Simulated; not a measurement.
# Tuning the hybrid under G0W0: GaCuSe2 (I-42d), part 2 of 2

How do the start's gap and the G0W0 gap of GaCuSe2 (I-42d) follow the exact-exchange fraction?

G0W0 on a series of starts, plane waves, PAW. Known limits of the many-body steps: not at the basis limit; mesh may overstate the screening; d shell near the gap, gap tends to lie low; no spin-orbit coupling; coarse k mesh.

So far. Step 5 (Start PBE with 50 % exact exchange): Against the run with 4×4×4 mesh, 726 empty bands, screening to 150 eV, PAW set soft_1 files on PBE with 40 % exact exchange, the gap moves by +0.29 eV, while the start moved by +0.81 eV.

In doubt: one-shot GW on d or f shells is unsure, so the values of those runs are not to be relied on; masses and optical values from hybrid runs of this build are listed as unsure, which bears on the screening that GW takes from such a start.

### 6. Start PBE with 60 % exact exchange

This step: G0W0 on PBE with a share 0.6 of exact exchange, plane waves, PAW; PAW set soft_1.

File input.yaml:

```yaml
crystal:
  lattice:
    - [-2.80955, 2.80955, 5.513]
    - [2.80955, -2.80955, 5.513]
    - [2.80955, 2.80955, -5.513]
  atoms:
    - { symbol: Ga, position: [0.5, 0.5, 0.0] }
    - { symbol: Ga, position: [0.25, 0.75, 0.5] }
    - { symbol: Cu, position: [0.0, 0.0, 0.0] }
    - { symbol: Cu, position: [0.75, 0.25, 0.5] }
    - { symbol: Se, position: [0.375, 0.37562, 0.50062] }
    - { symbol: Se, position: [0.62438, 0.125, 0.99938] }
    - { symbol: Se, position: [0.875, 0.87438, 0.49938] }
    - { symbol: Se, position: [0.12562, 0.625, 0.00062] }
kpoints:
  mp_grid: { grid: [4, 4, 4] }
hamiltonian:
  xc: { exchange: pbe, correlation: pbe, exx: { coeff: 0.6 } }
  pseudopotentials: { kind: paw, paw: { folder: soft_1 } }
scf:
  occupations: { method: fixed }
gw:
  n_empty_bands: 726
  ecut_chi: 150.0
  qp_bands: [v2, c2]
  qp_kpoints: band_edges
  screening: { model: contour_deformation }
```

On the command line:

```console
$ dft run input.yaml --threads 2 --pin off --max-ram 92160MiB --backend cuda --events-out ev --progress --plain --runs-dir out --devices 1 --max-vram 13GiB
```

Numbers of over 12 decimals in the logs are rounded to 6 here.

The program printed:

```text
GPUs: using 1 of 1 available (devices: 1).
[...]
GPU FFT provider: cuFFT
GPU libraries: cuBLAS 13.8.2, cuFFT 12.4.0, cuSOLVER 12.3.4
Crystal: 8 atoms, lattice volume = 174.069 Å³
Basis set: ecut = 420 eV, 3451 PW (Γ)
Bands: 77, of which v1, the nominal top of the filled ones, is band 64 counted from 1 (63 counted from 0)
Symmetry: 8 space group operations
[...]
k-points: 13 of 64 (time reversal used)
[...]
1    65     12.0468   -10.3016    -3.4722   -12.9872  0.8563    11.2630    11.2602  root
     1    66     12.3576    -8.7474    -3.2347   -11.2873  0.8609    11.6651    11.6628  root
[...]
12    63      4.3824   -25.4256     2.6467   -24.4830  0.8296     6.0698     6.0866  root
    12    64      4.3824   -25.4256     2.6467   -24.4830  0.8296     6.0698     6.0866  root
    12    65     11.7771    -7.5778    -3.0893   -10.0164  0.8660    11.1283    11.1264  root
    12    66     11.7771    -7.5778    -3.0893   -10.0164  0.8660    11.1283    11.1264  root
[key lines of the parts left out:]
Free energy (F): -42712.124024 eV
Fermi energy:    5.769507 eV
```

The job ended after 5.3 min (1 × NVIDIA H100 80GB HBM3 (shared by 6 runs) with 2 threads of AMD EPYC 7R13 (Zen 3), shared host; peak memory 3.7 GiB; 6.5 min of CPU time).

This step gave:

* bands summed: 790
* RPA ε∞ on this mesh (eigenvalues): 3.846, 3.846, 3.847
* plane waves in the screening matrix: 727
* G0W0 gap on the mesh: 2.622 eV
* k of the valence top: 0, 0, 0
* k of the conduction bottom: 0, 0, 0
* starting gap on the mesh: 4.869 eV
* least direct G0W0 gap on the computed points: 2.622 eV

Against the run with 4×4×4 mesh, 726 empty bands, screening to 150 eV, PAW set soft_1 files on PBE with 50 % exact exchange, the gap moves by +0.29 eV, while the start moved by +0.82 eV.

### 7. Start PBE with 90 % exact exchange

This step: G0W0 on PBE with a share 0.9 of exact exchange, plane waves, PAW; PAW set soft_1.

input.yaml, as its differences from that of step 6:

```diff
@@ -17,3 +17,3 @@
 hamiltonian:
-  xc: { exchange: pbe, correlation: pbe, exx: { coeff: 0.6 } }
+  xc: { exchange: pbe, correlation: pbe, exx: { coeff: 0.9 } }
   pseudopotentials: { kind: paw, paw: { folder: soft_1 } }
```

The program printed:

```text
GPUs: using 1 of 1 available (devices: 1).
[...]
GPU FFT provider: cuFFT
GPU libraries: cuBLAS 13.8.2, cuFFT 12.4.0, cuSOLVER 12.3.4
Crystal: 8 atoms, lattice volume = 174.069 Å³
Basis set: ecut = 420 eV, 3451 PW (Γ)
Bands: 77, of which v1, the nominal top of the filled ones, is band 64 counted from 1 (63 counted from 0)
Symmetry: 8 space group operations
[...]
k-points: 13 of 64 (time reversal used)
[...]
1    65     13.1031    -9.6354    -3.2887   -11.4354  0.8808    11.6216    11.6144  root
     1    66     13.1717    -7.7471    -3.0300    -9.5821  0.8859    11.9813    11.9767  root
[...]
12    63      2.8218   -22.5207     1.8302   -23.4444  0.8645     5.5484     5.5757  root
    12    64      2.8218   -22.5207     1.8302   -23.4444  0.8645     5.5484     5.5757  root
    12    65     12.4439    -6.8482    -2.9171    -8.7086  0.8893    11.3907    11.3871  root
    12    66     12.4439    -6.8482    -2.9171    -8.7086  0.8893    11.3907    11.3871  root
[key lines of the parts left out:]
Free energy (F): -42721.752617 eV
Fermi energy:    4.334399 eV
```

Wall time 4.8 min (1 × NVIDIA H100 80GB HBM3 (shared by 6 runs) with 2 threads); peak memory 3.7 GiB; 6 min of CPU time.

Numbers from this step:

```
bands summed                                 : 790
RPA ε∞ on this mesh (eigenvalues)            : 3.095, 3.095, 3.097
plane waves in the screening matrix          : 727
G0W0 gap on the mesh                         : 3.455 eV
k of the valence top                         : 0, 0, 0
k of the conduction bottom                   : 0, 0, 0
starting gap on the mesh                     : 7.390 eV
least direct G0W0 gap on the computed points : 3.455 eV
```

Against the run with 4×4×4 mesh, 726 empty bands, screening to 150 eV, PAW set soft_1 files on PBE with 60 % exact exchange, the gap moves by +0.83 eV, while the start moved by +2.52 eV.

### 8. Start Hartree-Fock

This step: G0W0 on Hartree-Fock, plane waves, PAW; PAW set soft_1.

input.yaml, as its differences from that of step 7:

```diff
@@ -17,3 +17,3 @@
 hamiltonian:
-  xc: { exchange: pbe, correlation: pbe, exx: { coeff: 0.9 } }
+  xc: hf
   pseudopotentials: { kind: paw, paw: { folder: soft_1 } }
```

The program printed:

```text
GPUs: using 1 of 1 available (devices: 1).
[...]
GPU FFT provider: cuFFT
GPU libraries: cuBLAS 13.8.2, cuFFT 12.4.0, cuSOLVER 12.3.4
Crystal: 8 atoms, lattice volume = 174.069 Å³
Basis set: ecut = 420 eV, 3451 PW (Γ)
Bands: 77, of which v1, the nominal top of the filled ones, is band 64 counted from 1 (63 counted from 0)
Symmetry: 8 space group operations
[...]
k-points: 13 of 64 (time reversal used)
[...]
1    65     14.9219    -9.5787    -3.0685    -9.5949  0.8878    11.8949    11.8695  root
     1    66     15.0160    -7.6700    -2.8180    -7.6837  0.8927    12.2332    12.2117  root
[...]
12    63      3.7654   -21.9010     1.8116   -21.8862  0.8738     5.5514     5.5622  root
    12    64      3.7654   -21.9010     1.8116   -21.8862  0.8738     5.5514     5.5622  root
    12    65     14.3170    -6.6675    -2.7122    -6.6810  0.8960    11.6379    11.6183  root
    12    66     14.3170    -6.6675    -2.7122    -6.6810  0.8960    11.6379    11.6183  root
[key lines of the parts left out:]
Free energy (F): -42385.074793 eV
Fermi energy:    5.299781 eV
```

It took 4.5 min on 1 × NVIDIA H100 80GB HBM3 (shared by 6 runs) with 2 threads; peak memory 3.7 GiB.

This step gave:

| Property | Result |
| --- | --- |
| bands summed | 790 |
| RPA ε∞ on this mesh (eigenvalues) | 2.895, 2.895, 2.896 |
| plane waves in the screening matrix | 727 |
| G0W0 gap on the mesh | 3.717 eV |
| k of the valence top | 0, 0, 0 |
| k of the conduction bottom | 0, 0, 0 |
| starting gap on the mesh | 8.307 eV |
| least direct G0W0 gap on the computed points | 3.717 eV |

Against the run with 4×4×4 mesh, 726 empty bands, screening to 150 eV, PAW set soft_1 files on PBE with 90 % exact exchange, the gap moves by +0.26 eV, while the start moved by +0.92 eV.

### 9. The series

All with 4×4×4 mesh, 726 empty bands, screening to 150 eV, PAW set soft_1 files. The hybrids mix exact exchange into PBE; the row at zero is PBE, and that at one is Hartree-Fock, without correlation. Times are wall times on 1 × NVIDIA H100 80GB HBM3 (shared by 6 runs) with 2 threads of AMD EPYC 7R13 (Zen 3), shared host, good to a factor of about two.

```csv
exact-exchange fraction,starting gap (eV),G0W0 gap (eV),shift (eV),mean RPA ε∞,time
0,0.23,0.69,+0.46,75.82,1.8 min
0.05,0.57,0.92,+0.34,16.71,3.3 min
0.4,3.23,2.04,−1.20,4.74,3.9 min
0.5,4.04,2.33,−1.71,4.23,4.7 min
0.6,4.87,2.62,−2.25,3.85,5.3 min
0.9,7.39,3.46,−3.93,3.10,4.8 min
1,8.31,3.72,−4.59,2.90,4.5 min
```

How the two edges are built up, in eV (the quasiparticle level is the starting level plus Σx plus Σc less Vxc):

```csv
run,edge,start,Σx,Σc,Vxc,Z,QP
PBE,valence top,8.54,-31.69,4.60,-26.75,0.67,8.20
PBE,conduction bottom,8.77,-11.19,-3.57,-14.89,0.73,8.90
Hartree-Fock,valence top,5.30,-22.69,1.58,-22.66,0.88,6.86
Hartree-Fock,conduction bottom,13.61,-8.89,-3.06,-8.92,0.89,10.58
```

For a hybrid start, Vxc holds its share of exact exchange.

### 10. Summary of results

| Item | Value |
| --- | --- |
| PBE | start 0.23 eV, G0W0 0.69 eV |
| PBE with 5 % exact exchange | start 0.57 eV, G0W0 0.92 eV |
| PBE with 40 % exact exchange | start 3.23 eV, G0W0 2.04 eV |
| PBE with 50 % exact exchange | start 4.04 eV, G0W0 2.33 eV |
| PBE with 60 % exact exchange | start 4.87 eV, G0W0 2.62 eV |
| PBE with 90 % exact exchange | start 7.39 eV, G0W0 3.46 eV |
| Hartree-Fock | start 8.31 eV, G0W0 3.72 eV |
| known limits | not at the basis limit; mesh may overstate the screening; d shell near the gap, gap tends to lie low; no spin-orbit coupling; coarse k mesh |

From 0 to 1 the starting gap changes by +8.08 eV and the G0W0 gap by +3.02 eV, while the mean ε∞ goes from 75.82 to 2.90. Against experiment, by G0W0@PBE: the gap of 0.69 eV lies −1.03 eV from the measured 1.72 eV (transport, 2018); the gap of 0.69 eV lies −1.01 eV from the measured 1.7 eV (transport, 2018). The fundamental gap at the top of the series is 3.72 eV. These are gaps on a coarse mesh. The calculation has static nuclei and no excitons; a measured gap holds zero-point and thermal motion, which mostly lowers it. Bands and cutoff are finite, so the gap is not at the basis limit. The miss can reach some tenths of an eV and take either sign; the mesh is an error of its own. The 4×4×4 mesh is coarse for this cell (its supercell is 27 Å along the shortest edge). The RPA ε∞ on it, from the PBE start, is 45.69 and 136.09; such meshes misread the long-range screening, most where the gap is narrow. The program warns that the mesh is coarse for exact exchange, which bears on the hybrid start's gap. For the PBE start: The RPA ε∞ on this mesh reaches over 25; with a narrow direct gap a coarse mesh can overstate it, and the correction is then too small. A d shell, filled or nearly so, lies near the gap. One-shot GW converges very slowly in bands there, not always from below, and on a semilocal start the gap tends to come out low; starts rich in exact exchange can overshoot instead. The many-body steps are scalar-relativistic: spin-orbit coupling is not in them.

[Paths, hosts, dates, memory and timing lines, banners, echoed tables and standing remarks are left out of the program output.]

[Logs are printed without paths, hosts, clocks, repeated set-up lines and the standing remarks that a program may print on its own settings, such as how far it seeks lower states.]

[Runs of the session that timed out or met a known fault of the program may be left out.]

[Cells called generated may have been cut or substituted from an entry of the Crystallography Open Database or the Materials Project.]

[Hosts, paths, dates, database ids (printed as entryN), source tags and the programs' standing remarks are cut or masked in the printed files.]
